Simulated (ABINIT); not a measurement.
## Ca2Ge (Fm-3m): G0W0 with ABINIT, start to end

Aim: the G0W0 gap of Ca2Ge (Fm-3m) on LDA, step by step.

Method: LDA and many-body steps on it, plane waves, in ABINIT 10.8.3.

### Step 1. Set-up

The structure is cubic, space group Fm-3m (No. 225). Conventional cell: a = 7.187 Å, b = 7.187 Å, c = 7.187 Å, α = 90.00°, β = 90.00°, γ = 90.00°. Ca has 4 Ge at 3.11 Å nearest. Nearest to Ge lie 8 Ca at 3.11 Å. Farther neighbours are not listed.

The cell and positions are those that the Materials Project relaxed with its own functionals (PBE, PBE+U or r2SCAN), kept fixed.

### Step 2. Ground state

This step: ABINIT 10.8.3; DFT, LDA, plane waves, norm-conserving pseudopotentials.

The ground-state density comes first.

File run.abi:

```
acell 3*1.0 Angstrom
rprim 
  -0.000000000000 3.593705330000 3.593705330000
  3.593705330000 -0.000000000000 3.593705330000
  3.593705330000 3.593705330000 -0.000000000000
ntypat 2
znucl 20 32
natom 3
typat 1 1 2
xred 
  0.750000000000 0.750000000000 0.750000000000
  0.250000000000 0.250000000000 0.250000000000
  0.000000000000 0.000000000000 0.000000000000
pp_dirpath "pseudos"
pseudos "Ca.upf, Ge.upf"
ecut 56
ngkpt 6 6 6
nshiftk 1
shiftk 0 0 0
kptopt 1
chksymbreak 0
nband 26
occopt 1
tolvrs 1e-10
nstep 60
prtwf 0
optforces 0
optstress 0
indata_prefix "in"
outdata_prefix "out"
tmpdata_prefix "tmp"
```

The run is started by

```console
$ OMP_NUM_THREADS=1 mpirun -n 4 abinit run.abi > log
```

Numbers of over 12 decimals in the logs are rounded to 6 here.

The program printed:

```text
.Version 10.8.3 of ABINIT. v10.8.2 released Aug 2026.

 Symmetries : space group Fm -3 m (#225); Bravais cF (face-center cubic)
================================================================================
 Values of the parameters that define the memory need of the present run
     intxc =       0    ionmov =       0      iscf =       7    lmnmax =       6
     lnmax =       6     mgfft =      72  mpssoang =       3    mqgrid =    3001
     natom =       3  nloc_mem =       1    nspden =       1   nspinor =       1
    nsppol =       1      nsym =      48    n1xccc =    2501    ntypat =       2
    occopt =       1   xclevel =       1
-    mband =          26        mffmem =           1         mkmem =           4
       mpw =       12587          nfft =      373248          nkpt =          16
================================================================================
  Rough estimation (10% accuracy) of disk space for files :
================================================================================

--------------------------------------------------------------------------------
------------- Echo of variables that govern the present computation ------------
--------------------------------------------------------------------------------
 -outvars: echo values of preprocessed input variables --------
            acell      1.8897261259E+00  1.8897261259E+00  1.8897261259E+00 Bohr

      chksymbreak           0
             ecut      5.60000000E+01 Hartree
-          fftalg         312

              ixc       -1012
              kpt      0.00000000E+00  0.00000000E+00  0.00000000E+00
                       1.66666667E-01  0.00000000E+00  0.00000000E+00
                       3.33333333E-01  0.00000000E+00  0.00000000E+00
                       5.00000000E-01  0.00000000E+00  0.00000000E+00
                       1.66666667E-01  1.66666667E-01  0.00000000E+00
                       3.33333333E-01  1.66666667E-01  0.00000000E+00
                       5.00000000E-01  1.66666667E-01  0.00000000E+00
                      -3.33333333E-01  1.66666667E-01  0.00000000E+00
                      -1.66666667E-01  1.66666667E-01  0.00000000E+00
   [... 5 further rows ...]
                      -3.33333333E-01  3.33333333E-01  1.66666667E-01
                      -3.33333333E-01  5.00000000E-01  1.66666667E-01
         kptrlatt        6    0    0      0    6    0      0    0    6
          kptrlen      5.76245543E+01
P           mkmem           4
            natom           3
            nband          26
            ngfft          72      72      72
             nkpt          16
            nstep          60
             nsym          48
           ntypat           2
              occ      2.000000  2.000000  2.000000  2.000000  2.000000  2.000000
                       2.000000  2.000000  2.000000  2.000000  2.000000  2.000000
                       2.000000  2.000000  2.000000  2.000000  2.000000  2.000000
                       2.000000  2.000000  2.000000  0.000000  0.000000  0.000000
                       0.000000  0.000000
        optforces           0
        optstress           0
            prtwf           0
            rprim     -0.0000000000E+00  3.5937053300E+00  3.5937053300E+00
[...]
spgroup         225

           tolvrs      1.00000000E-10

             xred      7.5000000000E-01  7.5000000000E-01  7.5000000000E-01
[...]
znucl       20.00000   32.00000

================================================================================

 chkinp: Checking input parameters for consistency.

================================================================================
== DATASET  1 ==================================================================
-   mpi_nproc: 4, omp_nthreads: 1 (-1 if OMP is not activated)

--- !DatasetInfo
iteration_state: {dtset: 1, }
dimensions: {natom: 3, nkpt: 16, mband: 26, nsppol: 1, nspinor: 1, nspden: 1, mpw: 12587, }
cutoff_energies: {ecut:  56.0, pawecutdg:  -1.0, }
electrons: {nelect:   4.20000000E+01, charge:   0.00000000E+00, occopt:   1.00000000E+00, tsmear:   1.00000000E-02, }

 Real(R)+Recip(G) space primitive vectors, cartesian coordinates (Bohr,Bohr^-1):
 R(1)=  0.0000000  6.7911189  6.7911189  G(1)= -0.0736256  0.0736256  0.0736256
 R(2)=  6.7911189  0.0000000  6.7911189  G(2)=  0.0736256 -0.0736256  0.0736256
 R(3)=  6.7911189  6.7911189  0.0000000  G(3)=  0.0736256  0.0736256 -0.0736256
 Unit cell volume ucvol=  6.2640323E+02 bohr^3
 Angles (23,13,12)=  6.00000000E+01  6.00000000E+01  6.00000000E+01 degrees

 getcut: wavevector=  0.0000  0.0000  0.0000  ngfft=  72  72  72
         ecut(hartree)=     56.000   => boxcut(ratio)=   2.22545

 getcut : COMMENT -
  Note that boxcut > 2.2 ; recall that boxcut=Gcut(box)/Gcut(sphere) = 2
  is sufficient for exact treatment of convolution.
  Such a large boxcut is a waste : you could raise ecut
  e.g. ecut=   69.336528 Hartrees makes boxcut=2

--- Pseudopotential description ------------------------------------------------
- Ca Generated using ONCVPSP code by D. R. Hamann
- 20.00000  10.00000  180309                  znucl, zion, pspdat
12 -1012 2 -1 1724                            pspcod,pspxc,lmax,lloc,mmax
     nproj     2     2     2
  pspatm : epsatm=   12.51424511
         --- l  ekb(1:nproj) -->
[...]
pspatm: atomic psp has been read  and splines computed

- Ge Generated using ONCVPSP code by D. R. Hamann
- 32.00000  22.00000  201201                  znucl, zion, pspdat
12 -1012 2 -1 1524                            pspcod,pspxc,lmax,lloc,mmax
     nproj     2     2     2
  pspatm : epsatm=   22.63792625
         --- l  ekb(1:nproj) -->
[...]
pspatm: atomic psp has been read  and splines computed

   2.00198949E+03                                ecore*ucvol(ha*bohr**3)
--------------------------------------------------------------------------------

_setup2: Arith. and geom. avg. npw (full set) are   12536.375   12536.354

================================================================================

--- !BeginCycle
iteration_state: {dtset: 1, }
solver: {iscf: 7, nstep: 60, nline: 4, wfoptalg: 0, }
tolerances: {tolvrs: 1.00E-10, }

     iter   Etot(hartree)      deltaE(h)  residm     vres2
 ETOT  1  -353.73715264574    -3.537E+02 1.051E+00 4.652E+03
 ETOT  2  -355.80032450459    -2.063E+00 3.362E-02 1.702E+04
 ETOT  3  -356.66314474971    -8.628E-01 1.748E-02 3.528E+03
 ETOT  4  -356.85333488874    -1.902E-01 8.286E-03 2.565E+02
 ETOT  5  -356.87119028605    -1.786E-02 2.669E-02 7.244E+00
 ETOT  6  -356.87148162804    -2.913E-04 2.328E-03 4.711E+00
 ETOT  7  -356.87172182082    -2.402E-04 1.272E-03 1.651E-01
 ETOT  8  -356.87171874609     3.075E-06 3.627E-04 2.195E-01
 ETOT  9  -356.87172937988    -1.063E-05 7.392E-04 2.293E-03
 ETOT 10  -356.87172958804    -2.082E-07 3.005E-04 4.383E-05
 ETOT 11  -356.87172959215    -4.106E-09 3.816E-04 1.450E-07
 ETOT 12  -356.87172959221    -6.480E-11 2.257E-04 1.191E-07
 ETOT 13  -356.87172959215     6.804E-11 2.678E-04 8.983E-10
 ETOT 14  -356.87172959223    -8.572E-11 2.342E-04 2.167E-11

 At SCF step   14       vres2   =  2.17E-11 < tolvrs=  1.00E-10 =>converged.

--- !ResultsGS
iteration_state: {dtset: 1, }
comment   : Summary of ground state results
lattice_vectors:
- [ -0.0000000,   6.7911189,   6.7911189, ]
- [  6.7911189,  -0.0000000,   6.7911189, ]
- [  6.7911189,   6.7911189,  -0.0000000, ]
lattice_lengths: [   9.60409,    9.60409,    9.60409, ]
lattice_angles: [ 60.000,  60.000,  60.000, ] # degrees, (23, 13, 12)
lattice_volume:   6.2640323E+02
convergence: {deltae: -8.572E-11, res2:  2.167E-11, residm:  2.342E-04, diffor:  0.000E+00, }
etotal    :  -3.56871730E+02
entropy   :   0.00000000E+00
fermie    :   1.45673229E-01
cartesian_stress_tensor: null
pressure_GPa: null
xred      :
- [  7.5000E-01,   7.5000E-01,   7.5000E-01, Ca]
- [  2.5000E-01,   2.5000E-01,   2.5000E-01, Ca]
- [  0.0000E+00,   0.0000E+00,   0.0000E+00, Ge]
cartesian_forces: null
force_length_stats: {min: null, max: null, mean: null, }

 Integrated electronic density in atomic spheres:
 ------------------------------------------------
 Atom  Sphere_radius  Integrated_density
[...]
2        2.00000          7.57204997
    3        2.00000         19.54495617
================================================================================

 ----iterations are completed or convergence reached----

 Mean square residual over all n,k,spin=   18.139E-07; max=  23.419E-05
 reduced coordinates (array xred) for    3 atoms
       0.750000000000      0.750000000000      0.750000000000
       0.250000000000      0.250000000000      0.250000000000
       0.000000000000      0.000000000000      0.000000000000
 rms dE/dt=  0.0000E+00; max dE/dt=  0.0000E+00; dE/dt below (all hartree)
    1       0.000000000000      0.000000000000      0.000000000000
    2       0.000000000000      0.000000000000      0.000000000000
    3       0.000000000000      0.000000000000      0.000000000000

 cartesian coordinates (angstrom) at end:
    1      5.390558     5.390558     5.390558
    2      1.796853     1.796853     1.796853
    3      0.000000     0.000000     0.000000
 length scales=  1.889726125908  1.889726125908  1.889726125908 bohr
              =  1.000000000000  1.000000000000  1.000000000000 angstroms
 prteigrs : about to open file out_EIG
 Fermi (or HOMO) energy (hartree) =   0.14567   Average Vxc (hartree)=  -0.32907
 Eigenvalues (hartree) for nkpt=  16  k points:
 kpt#   1, nband= 26, wtk=  0.00463, kpt=  0.0000  0.0000  0.0000 (reduced coord)
  -5.76326   -3.83903   -3.83903   -3.83903   -1.33658   -1.33495   -0.68628   -0.68628
  -0.68628   -0.68540   -0.68540   -0.64891   -0.64891   -0.64891   -0.64433   -0.64433
  -0.64433   -0.12315    0.13115    0.13115    0.13115    0.18857    0.21225    0.21225
   0.32734    0.32734
 prteigrs : prtvol=0 or 1, do not print more k-points.

--- !EnergyTerms
iteration_state     : {dtset: 1, }
comment             : Components of total free energy in Hartree
kinetic             :  1.60074803542061E+02
hartree             :  1.59564822631094E+02
xc                  : -4.16265689755198E+01
Ewald energy        : -1.49448713032793E+02
psp_core            :  3.19600760948345E+00
local_psp           : -4.23208708268646E+02
non_local_psp       : -6.54233730979103E+01
total_energy        : -3.56871729592231E+02
total_energy_eV     : -9.71097447420549E+03
band_energy         : -5.40255096041064E+01

== END DATASET(S) ==============================================================
================================================================================

 -outvars: echo values of variables after computation  --------
           etotal     -3.5687172959E+02
            nband          26
             nkpt          16
          spgroup         225
 [... the other variables as echoed above ...]

 Calculation completed.
```

Elapsed: 68 s, on 4 MPI ranks of Intel Xeon Platinum 8488C (Sapphire Rapids), shared host; peak memory 0.7 GiB; 4.5 min of CPU time.

This step gave:

* total energy: -9710.9745 eV
* gap: 0.5480 eV
* k of the valence top: 0.5, 0.5, 0
* k of the conduction bottom: 0.5, 0.5, 0
* least direct gap: 0.5480 eV

The gap is direct, at (0.500, 0.500, 0.000).

### Step 3. Empty states on the mesh, 2×2×2 mesh, 90 bands

The sums over transitions need many empty states on a uniform mesh; this step solves for them.

Edit run.abi of step 2 so:

```diff
@@ -16,3 +16,3 @@
 ecut 56
-ngkpt 6 6 6
+ngkpt 2 2 2
 nshiftk 1
@@ -21,9 +21,10 @@
 chksymbreak 0
-nband 26
-occopt 1
-tolvrs 1e-10
+iscf -2
+irdden 1
+istwfk *1
+nband 90
+nbdbuf 8
+tolwfr 1e-09
 nstep 60
-prtwf 0
-optforces 0
-optstress 0
+prtvol 0
 indata_prefix "in"
```

The program printed:

```text
.Version 10.8.3 of ABINIT. v10.8.2 released Aug 2026.

 Symmetries : space group Fm -3 m (#225); Bravais cF (face-center cubic)
[... echo of the input left out ...]
== DATASET  1 ==================================================================
-   mpi_nproc: 4, omp_nthreads: 1 (-1 if OMP is not activated)
-    --> not optimal distribution: autoparal keyword recommended in input file <--

--- !DatasetInfo
iteration_state: {dtset: 1, }
dimensions: {natom: 3, nkpt: 3, mband: 90, nsppol: 1, nspinor: 1, nspden: 1, mpw: 12558, }
cutoff_energies: {ecut:  56.0, pawecutdg:  -1.0, }
electrons: {nelect:   4.20000000E+01, charge:   0.00000000E+00, occopt:   1.00000000E+00, tsmear:   1.00000000E-02, }

 Real(R)+Recip(G) space primitive vectors, cartesian coordinates (Bohr,Bohr^-1):
 R(1)=  0.0000000  6.7911189  6.7911189  G(1)= -0.0736256  0.0736256  0.0736256
 R(2)=  6.7911189  0.0000000  6.7911189  G(2)=  0.0736256 -0.0736256  0.0736256
 R(3)=  6.7911189  6.7911189  0.0000000  G(3)=  0.0736256  0.0736256 -0.0736256
 Unit cell volume ucvol=  6.2640323E+02 bohr^3
 Angles (23,13,12)=  6.00000000E+01  6.00000000E+01  6.00000000E+01 degrees

 getcut: wavevector=  0.0000  0.0000  0.0000  ngfft=  72  72  72
         ecut(hartree)=     56.000   => boxcut(ratio)=   2.22545

 getcut : COMMENT -
  Note that boxcut > 2.2 ; recall that boxcut=Gcut(box)/Gcut(sphere) = 2
  is sufficient for exact treatment of convolution.
  Such a large boxcut is a waste : you could raise ecut
  e.g. ecut=   69.336528 Hartrees makes boxcut=2

--- Pseudopotential description ------------------------------------------------
- Ca Generated using ONCVPSP code by D. R. Hamann
- 20.00000  10.00000  180309                  znucl, zion, pspdat
12 -1012 2 -1 1724                            pspcod,pspxc,lmax,lloc,mmax
     nproj     2     2     2
  pspatm : epsatm=   12.51424511
         --- l  ekb(1:nproj) -->
             0   10.026170    0.975458
             1    2.942990    0.445396
             2   -3.490458   -1.115963
 pspatm: atomic psp has been read  and splines computed

- Ge Generated using ONCVPSP code by D. R. Hamann
- 32.00000  22.00000  201201                  znucl, zion, pspdat
12 -1012 2 -1 1524                            pspcod,pspxc,lmax,lloc,mmax
     nproj     2     2     2
  pspatm : epsatm=   22.63792625
         --- l  ekb(1:nproj) -->
[...]
pspatm: atomic psp has been read  and splines computed

--------------------------------------------------------------------------------

================================================================================
 prteigrs : about to open file out_EIG
 Non-SCF case, kpt    1 (  0.00000  0.00000  0.00000), residuals and eigenvalues=
  2.80E-10  9.20E-10  2.49E-10  1.46E-10  6.09E-10  3.34E-10  5.18E-10  4.64E-10
  9.62E-10  8.89E-10  9.64E-10  1.61E-10  1.96E-10  4.79E-10  1.83E-10  2.96E-10
  9.03E-10  9.57E-10  1.48E-10  4.15E-10  5.70E-10  6.01E-10  6.27E-10  6.44E-10
[...]
4.36E-04  1.00E-05
 -5.7633E+00 -3.8390E+00 -3.8390E+00 -3.8390E+00 -1.3366E+00 -1.3349E+00
 -6.8628E-01 -6.8628E-01 -6.8628E-01 -6.8540E-01 -6.8540E-01 -6.4891E-01
 -6.4891E-01 -6.4891E-01 -6.4433E-01 -6.4433E-01 -6.4433E-01 -1.2315E-01
[...]
1.3072E+00  1.3644E+00  1.3644E+00  1.3969E+00  1.3969E+00  1.3969E+00
  1.4722E+00  1.6124E+00  1.6428E+00  1.6428E+00  1.6436E+00  1.6847E+00
 prteigrs : prtvol=0 or 1, do not print more k-points.

--- !ResultsGS
iteration_state: {dtset: 1, }
comment   : Summary of ground state results
lattice_vectors:
- [ -0.0000000,   6.7911189,   6.7911189, ]
- [  6.7911189,  -0.0000000,   6.7911189, ]
- [  6.7911189,   6.7911189,  -0.0000000, ]
lattice_lengths: [   9.60409,    9.60409,    9.60409, ]
lattice_angles: [ 60.000,  60.000,  60.000, ] # degrees, (23, 13, 12)
lattice_volume:   6.2640323E+02
convergence: {deltae:  0.000E+00, res2:  0.000E+00, residm:  9.819E-10, diffor:  0.000E+00, }
etotal    :  -3.56871730E+02
entropy   :   0.00000000E+00
fermie    :   1.45673229E-01
cartesian_stress_tensor: null
pressure_GPa: null
xred      :
- [  7.5000E-01,   7.5000E-01,   7.5000E-01, Ca]
- [  2.5000E-01,   2.5000E-01,   2.5000E-01, Ca]
- [  0.0000E+00,   0.0000E+00,   0.0000E+00, Ge]
cartesian_forces: null
force_length_stats: {min: null, max: null, mean: null, }

 Integrated electronic density in atomic spheres:
 ------------------------------------------------
 Atom  Sphere_radius  Integrated_density
[...]
================================================================================

 ----iterations are completed or convergence reached----

 Mean square residual over all n,k,spin=   44.547E-11; max=  98.189E-11
 reduced coordinates (array xred) for    3 atoms
[...]
0.250000000000      0.250000000000      0.250000000000
       0.000000000000      0.000000000000      0.000000000000

 cartesian coordinates (angstrom) at end:
    1      5.390558     5.390558     5.390558
    2      1.796853     1.796853     1.796853
    3      0.000000     0.000000     0.000000
 length scales=  1.889726125908  1.889726125908  1.889726125908 bohr
              =  1.000000000000  1.000000000000  1.000000000000 angstroms
 prteigrs : about to open file out_EIG
 Eigenvalues (hartree) for nkpt=   3  k points:
 kpt#   1, nband= 90, wtk=  0.12500, kpt=  0.0000  0.0000  0.0000 (reduced coord)
[...]
1.21267    1.29870    1.29870    1.29870    1.30724    1.30724    1.30724    1.36436
   1.36436    1.39693    1.39693    1.39693    1.47225    1.61244    1.64280    1.64280
   1.64362    1.68472
 prteigrs : prtvol=0 or 1, do not print more k-points.

== END DATASET(S) ==============================================================
================================================================================

 -outvars: echo values of variables after computation  --------
            nband          90
             nkpt           3
          spgroup         225
 [... the other variables as echoed above ...]

 Calculation completed.
```

The job ended after 32 s (4 MPI ranks; peak memory 0.49 GiB; 2.1 min of CPU time).

This step gave:

```
gap                                                           : 0.5480 eV
k of the valence top                                          : 0.5, 0.5, 0
k of the conduction bottom                                    : 0.5, 0.5, 0
least direct gap                                              : 0.5480 eV
k points computed                                             : 3
lowest point of the top converged band, above the valence top : 34.05 eV
```

On this mesh the gap is 0.548 eV.

(Continued in part 2 of 2.)

[Paths, hosts, dates, memory and timing lines, banners, echoed tables and standing remarks are left out of the program output.]

[Logs are printed without paths, hosts, clocks, repeated set-up lines and the standing remarks that a program may print on its own settings, such as how far it seeks lower states.]

[Runs of the session that timed out or met a known fault of the program may be left out.]

[Hosts, paths, dates, database ids (printed as entryN), source tags and the programs' standing remarks are cut or masked in the printed files.]

[G0W0 gaps are taken among the corrected bands and points alone; a level outside them can change the order at an edge.]

[Where the unnamed code stands beside ABINIT at settings called matched, ABINIT's density can come from a denser mesh and the files from another edition; pairs whose starting gaps differed by over 0.03 eV were left out, so agreement reads better than it is.]
